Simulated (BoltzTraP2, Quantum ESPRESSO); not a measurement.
# ZnSe (Stilleite): band edges, effective masses and transport

Aim: where do the bands of ZnSe (Stilleite) have their extrema, how heavy are electrons and holes, and what Seebeck coefficient follows?

Main program and level: Quantum ESPRESSO 7.5; DFT LDA, scalar-relativistic, plane waves, PseudoDojo norm-conserving pseudopotentials.

**1. The starting structure**

Symmetry: F-43m, No. 216, cubic system. The conventional cell has a = 5.668 Å, b = 5.668 Å, c = 5.668 Å, α = 90.00°, β = 90.00°, γ = 90.00°. Nearest to Zn lie 4 Se at 2.45 Å. Nearest to Se lie 4 Zn at 2.45 Å. Farther neighbours and most contacts between anions are not listed.

**2. A first look on a coarse mesh**

A cheap first run: it tells metal from semiconductor and sets the mesh and the occupations of what follows.

The input, probe.in:

```
&control
   calculation = 'scf'
   prefix = 'x'
   outdir = './tmp'
   pseudo_dir = './pseudo'
   tprnfor = .true.
   tstress = .true.
   verbosity = 'high'
/
&system
   ibrav = 0
   nat = 2
   ntyp = 2
   ecutwfc = 86.0
   occupations = 'smearing'
   smearing = 'gaussian'
   degauss = 0.01
/
&electrons
   conv_thr = 1.0d-07
   mixing_beta = 0.7
   electron_maxstep = 100
/
ATOMIC_SPECIES
 Zn     65.3800  Zn.upf
 Se     78.9710  Se.upf
CELL_PARAMETERS angstrom
     0.000000000    2.833800000    2.833800000
     2.833800000    0.000000000    2.833800000
     2.833800000    2.833800000    0.000000000
ATOMIC_POSITIONS crystal
 Zn     0.000000000   0.000000000   0.000000000
 Se     0.750000000   0.750000000   0.750000000
K_POINTS automatic
 6 6 6 0 0 0
```

Launch:

```
OMP_NUM_THREADS=1 mpirun -n 8 pw.x -nk 8 -in probe.in > probe.out
```

The log of the run:

```text
Program PWSCF v.7.5

     This program is part of the open-source Quantum ESPRESSO suite
     for quantum simulation of materials; please cite
         "P. Giannozzi et al., J. Phys.:Condens. Matter 21 395502 (2009);
         "P. Giannozzi et al., J. Phys.:Condens. Matter 29 465901 (2017);
         "P. Giannozzi et al., J. Chem. Phys. 152 154105 (2020);
     in publications or presentations arising from this work. More details at

     Message from routine setup:
     using ibrav=0 with symmetry is DISCOURAGED, use correct ibrav instead

     G-vector sticks info
     --------------------
     sticks:   dense  smooth     PW     G-vecs:    dense   smooth      PW
     Sum        1369    1369    385                33079    33079    5065

     Using Slab Decomposition

     bravais-lattice index     =            0
     lattice parameter (alat)  =       7.5733  a.u.
     unit-cell volume          =     307.1384 (a.u.)^3
     number of atoms/cell      =            2
     number of atomic types    =            2
     number of electrons       =        36.00
     number of Kohn-Sham states=           22
     kinetic-energy cutoff     =      86.0000  Ry
     charge density cutoff     =     344.0000  Ry
     scf convergence threshold =      1.0E-07
     mixing beta               =       0.7000
     number of iterations used =            8  plain     mixing
     Exchange-correlation= SLA  PW   NOGX NOGC
                           (   1   4   0   0   0   0   0)

     celldm(1)=   7.573263  celldm(2)=   0.000000  celldm(3)=   0.000000
     celldm(4)=   0.000000  celldm(5)=   0.000000  celldm(6)=   0.000000

     crystal axes: (cart. coord. in units of alat)
               a(1) = (   0.000000   0.707107   0.707107 )
               a(2) = (   0.707107   0.000000   0.707107 )
               a(3) = (   0.707107   0.707107   0.000000 )

     reciprocal axes: (cart. coord. in units 2 pi/alat)
               b(1) = ( -0.707107  0.707107  0.707107 )
               b(2) = (  0.707107 -0.707107  0.707107 )
               b(3) = (  0.707107  0.707107 -0.707107 )

     PseudoPot. # 1 for Zn read from file:
     ./pseudo/Zn.upf
     Pseudo is Norm-conserving + core correction, Zval = 20.0
     Using radial grid of 1296 points,  6 beta functions with:
                l(1) =   0
                l(2) =   0
                l(3) =   1
                l(4) =   1
                l(5) =   2
                l(6) =   2

     PseudoPot. # 2 for Se read from file:
     ./pseudo/Se.upf
     Pseudo is Norm-conserving + core correction, Zval = 16.0
     Using radial grid of 1198 points,  6 beta functions with:
                l(1) =   0
                l(2) =   0
                l(3) =   1
                l(4) =   1
                l(5) =   2
                l(6) =   2

     atomic species   valence    mass     pseudopotential
     Zn               20.00    65.38000     Zn( 1.00)
     Se               16.00    78.97100     Se( 1.00)

     24 Sym. Ops. (no inversion) found

                                    s                        frac. trans.

      isym =  1     identity

 cryst.   s( 1) = (     1          0          0      )
                  (     0          1          0      )
                  (     0          0          1      )

 cart.    s( 1) = (  1.0000000 -0.0000000  0.0000000 )
                  ( -0.0000000  1.0000000  0.0000000 )
                  ( -0.0000000  0.0000000  1.0000000 )

      isym =  2     180 deg rotation - cart. axis [0,0,1]

 cryst.   s( 2) = (     0          1         -1      )
                  (     1          0         -1      )
                  (     0          0         -1      )

 cart.    s( 2) = ( -1.0000000  0.0000000  0.0000000 )
                  (  0.0000000 -1.0000000  0.0000000 )
                  (  0.0000000 -0.0000000  1.0000000 )

      isym =  3     180 deg rotation - cart. axis [0,1,0]

 cryst.   s( 3) = (     0         -1          1      )
                  (     0         -1          0      )
                  (     1         -1          0      )

 cart.    s( 3) = ( -1.0000000 -0.0000000 -0.0000000 )
                  (  0.0000000  1.0000000 -0.0000000 )
                  (  0.0000000  0.0000000 -1.0000000 )

      isym =  4     180 deg rotation - cart. axis [1,0,0]

 cryst.   s( 4) = (    -1          0          0      )
                  (    -1          0          1      )
                  (    -1          1          0      )

 cart.    s( 4) = (  1.0000000  0.0000000 -0.0000000 )
                  ( -0.0000000 -1.0000000 -0.0000000 )
                  ( -0.0000000 -0.0000000 -1.0000000 )

      isym =  5     120 deg rotation - cart. axis [-1,-1,-1]

 cryst.   s( 5) = (     0          0          1      )
[...]
cart.    s( 5) = (  0.0000000  1.0000000 -0.0000000 )
[...]
isym =  6     120 deg rotation - cart. axis [-1,1,1]

 cryst.   s( 6) = (     1         -1          0      )
[...]
cart.    s( 6) = ( -0.0000000 -1.0000000 -0.0000000 )
[...]
isym =  7     120 deg rotation - cart. axis [1,1,-1]

 cryst.   s( 7) = (    -1          1          0      )
[...]
cart.    s( 7) = ( -0.0000000  1.0000000  0.0000000 )
[...]
isym =  8     120 deg rotation - cart. axis [1,-1,1]

 cryst.   s( 8) = (     0          0         -1      )
[...]
cart.    s( 8) = (  0.0000000 -1.0000000  0.0000000 )
[...]
isym =  9     120 deg rotation - cart. axis [1,1,1]

 cryst.   s( 9) = (     0          1          0      )
[...]
cart.    s( 9) = ( -0.0000000  0.0000000  1.0000000 )
[...]
isym = 10     120 deg rotation - cart. axis [-1,1,-1]

 cryst.   s(10) = (    -1          0          1      )
[...]
cart.    s(10) = (  0.0000000 -0.0000000  1.0000000 )
[...]
isym = 11     120 deg rotation - cart. axis [1,-1,-1]

 cryst.   s(11) = (     1          0         -1      )
[...]
cart.    s(11) = (  0.0000000  0.0000000 -1.0000000 )
[...]
isym = 12     120 deg rotation - cart. axis [-1,-1,1]

 cryst.   s(12) = (     0         -1          0      )
[...]
cart.    s(12) = ( -0.0000000 -0.0000000 -1.0000000 )
[...]
isym = 13     inv. 180 deg rotation - cart. axis [1,1,0]

 cryst.   s(13) = (     1          0         -1      )
[...]
cart.    s(13) = (  0.0000000 -1.0000000  0.0000000 )
[...]
-38.9856  -4.4603   1.5031   1.5031   1.7960   1.7960   1.9364   2.7812
     7.1975   7.1975  10.4225  14.3706  14.3706  16.4156

     occupation numbers
     1.0000   1.0000   1.0000   1.0000   1.0000   1.0000   1.0000   1.0000
     1.0000   1.0000   1.0000   1.0000   1.0000   1.0000   1.0000   1.0000
     1.0000   1.0000   0.0000   0.0000   0.0000   0.0000

          k = 0.2357 0.0000-0.0000 (  4116 PWs)   bands (ev):

[...]
7.3740   7.3740  11.1766  12.6120  14.9051  14.9051

     occupation numbers
[...]
1.0000   1.0000   0.0000   0.0000   0.0000   0.0000

          k = 0.3536 0.1179-0.1179 (  4128 PWs)   bands (ev):

[...]
6.7685   6.8999  11.6696  12.9659  14.9253  15.5581

     occupation numbers
[...]
1.0000   1.0000   0.0000   0.0000   0.0000   0.0000

          k =-0.2357-0.4714 0.4714 (  4126 PWs)   bands (ev):

[...]
6.1396   6.8102  11.5570  13.7110  15.3081  15.9124

     occupation numbers
[...]
1.0000   1.0000   0.0000   0.0000   0.0000   0.0000

          k =-0.1179-0.3536 0.3536 (  4145 PWs)   bands (ev):

[...]
5.9649   7.1648  11.6727  13.9747  14.9875  15.5962

     occupation numbers
[...]
1.0000   1.0000   0.0000   0.0000   0.0000   0.0000

          k = 0.0000-0.2357 0.2357 (  4129 PWs)   bands (ev):

[...]
occupation numbers
[...]
k = 0.4714 0.0000-0.0000 (  4108 PWs)   bands (ev):

[...]
occupation numbers
[...]
k =-0.1179-0.5893 0.5893 (  4140 PWs)   bands (ev):

[...]
occupation numbers
[...]
k =-0.0000-0.4714 0.4714 (  4139 PWs)   bands (ev):

[...]
occupation numbers
[...]
k =-0.7071 0.0000 0.0000 (  4136 PWs)   bands (ev):

[...]
occupation numbers
[...]
k =-0.2357-0.4714 0.7071 (  4138 PWs)   bands (ev):

[...]
occupation numbers
[...]
1.0000   1.0000   0.0000   0.0000   0.0000   0.0000

          k =-0.1179-0.3536 0.5893 (  4142 PWs)   bands (ev):

  -116.4068 -71.0266 -71.0266 -71.0265 -38.9908 -38.9907 -38.9906 -38.9856
   -38.9855  -4.2597   1.5282   1.5812   1.7422   1.7724   2.0225   3.2656
     5.1949   6.1721  12.7231  13.4879  15.0678  16.9169

     occupation numbers
     1.0000   1.0000   1.0000   1.0000   1.0000   1.0000   1.0000   1.0000
     1.0000   1.0000   1.0000   1.0000   1.0000   1.0000   1.0000   1.0000
     1.0000   1.0000   0.0000   0.0000   0.0000   0.0000

          k =-0.7071 0.2357 0.0000 (  4140 PWs)   bands (ev):

  -116.4068 -71.0266 -71.0266 -71.0265 -38.9909 -38.9906 -38.9905 -38.9857
   -38.9855  -4.1890   1.5144   1.6279   1.7003   1.7922   2.0490   3.2990
     5.4151   5.4892  12.3900  12.7587  16.1908  16.5272

     occupation numbers
     1.0000   1.0000   1.0000   1.0000   1.0000   1.0000   1.0000   1.0000
     1.0000   1.0000   1.0000   1.0000   1.0000   1.0000   1.0000   1.0000
     1.0000   1.0000   0.0000   0.0000   0.0000   0.0000

     the Fermi energy is     8.5932 ev

!    total energy              =    -660.30154013 Ry
     estimated scf accuracy    <          1.9E-09 Ry
     smearing contrib. (-TS)   =      -0.00000000 Ry
     internal energy E=F+TS    =    -660.30154013 Ry

     The total energy is F=E-TS. E is the sum of the following terms:
     one-electron contribution =    -489.11533207 Ry
     hartree contribution      =     249.56542433 Ry
     xc contribution           =     -92.00850270 Ry
     ewald contribution        =    -328.74312968 Ry

     convergence has been achieved in   7 iterations

     Forces acting on atoms (cartesian axes, Ry/au):

     atom    1 type  1   force =     0.00000000   -0.00000000   -0.00000000
     atom    2 type  2   force =     0.00000000    0.00000000   -0.00000000
     The non-local contrib.  to forces
     atom    1 type  1   force =    -0.00000000   -0.00000000    0.00000000
     atom    2 type  2   force =    -0.00000000   -0.00000000   -0.00000000
     The ionic contribution  to forces
     atom    1 type  1   force =     0.00000000   -0.00000000   -0.00000000
     atom    2 type  2   force =    -0.00000000   -0.00000000   -0.00000000
     The local contribution  to forces
     atom    1 type  1   force =    -0.00000000    0.00000000    0.00000000
     atom    2 type  2   force =     0.00000000    0.00000000    0.00000000
     The core correction contribution to forces
     atom    1 type  1   force =     0.00000000    0.00000000   -0.00000000
     atom    2 type  2   force =     0.00000000   -0.00000000   -0.00000000
     The Hubbard contrib.    to forces
     atom    1 type  1   force =     0.00000000    0.00000000    0.00000000
     atom    2 type  2   force =     0.00000000    0.00000000    0.00000000
     The SCF correction term to forces
     atom    1 type  1   force =    -0.00000000   -0.00000000    0.00000000
     atom    2 type  2   force =    -0.00000000    0.00000000    0.00000000

     Total force =     0.000000     Total SCF correction =     0.000000

     Computing stress (Cartesian axis) and pressure

          total   stress  (Ry/bohr**3)                   (kbar)     P=      -35.06
  -0.00023836   0.00000000   0.00000000          -35.06        0.00        0.00
   0.00000000  -0.00023836   0.00000000            0.00      -35.06        0.00
   0.00000000   0.00000000  -0.00023836            0.00        0.00      -35.06

     kinetic stress (kbar) 108866.37      0.00      0.00
                                0.00 108866.37     -0.00
                                0.00     -0.00 108866.37

     local   stress (kbar) -20502.92      0.00      0.00
                                0.00 -20502.92      0.00
                                0.00      0.00 -20502.92

     nonloc. stress (kbar) -63885.52      0.00      0.00
                                0.00 -63885.52     -0.00
                                0.00     -0.00 -63885.52

     hartree stress (kbar)  39843.42     -0.00      0.00
                               -0.00  39843.42     -0.00
                                0.00     -0.00  39843.42

     exc-cor stress (kbar)   3790.40      0.00      0.00
                                0.00   3790.40      0.00
                                0.00      0.00   3790.40

     corecor stress (kbar) -15662.57     -0.00     -0.00
                               -0.00 -15662.57      0.00
                               -0.00      0.00 -15662.57

     ewald   stress (kbar) -52484.24      0.00      0.00
                                0.00 -52484.24      0.00
                                0.00      0.00 -52484.24

     hubbard stress (kbar)      0.00      0.00      0.00
                                0.00      0.00      0.00
                                0.00      0.00      0.00

     DFT-D   stress (kbar)      0.00      0.00      0.00
[...]
XDM     stress (kbar)      0.00      0.00      0.00
[...]
dft-nl  stress (kbar)      0.00      0.00      0.00
                                0.00      0.00      0.00
                                0.00      0.00      0.00

     TS-vdW  stress (kbar)      0.00      0.00      0.00
                                0.00      0.00      0.00
                                0.00      0.00      0.00

     MDB     stress (kbar)      0.00      0.00      0.00
                                0.00      0.00      0.00
                                0.00      0.00      0.00

     3D-RISM stress (kbar)      0.00      0.00      0.00
                                0.00      0.00      0.00
                                0.00      0.00      0.00

     Writing all to output data dir ./tmp/x.save/ :
     XML data file, charge density, pseudopotentials, collected wavefunctions

   JOB DONE.
```

The job ended after 3.7 s (8 MPI ranks of Arm Neoverse V1, shared host; peak memory 0.08 GiB; 29 s of CPU time).

Numbers from this step:

* free energy: -8983.8601 eV
* energy per atom: -4491.9301 eV
* volume per atom: 22.76 Å³
* pressure: -3.506 GPa
* gap on the ground-state mesh: 1.028 eV

The cell starts stretched (-3.5 GPa), and the mesh shows a gap of 1.03 eV.

[end of part 1 of 4]

[Launcher and loader lines and one remark on files are left out of these logs.]

[Logs are printed without paths, hosts, clocks, repeated set-up lines and the standing remarks that a program may print on its own settings, such as how far it seeks lower states.]

[Hosts, paths, dates, database ids (printed as entryN), source tags and the programs' standing remarks are cut or masked in the printed files.]
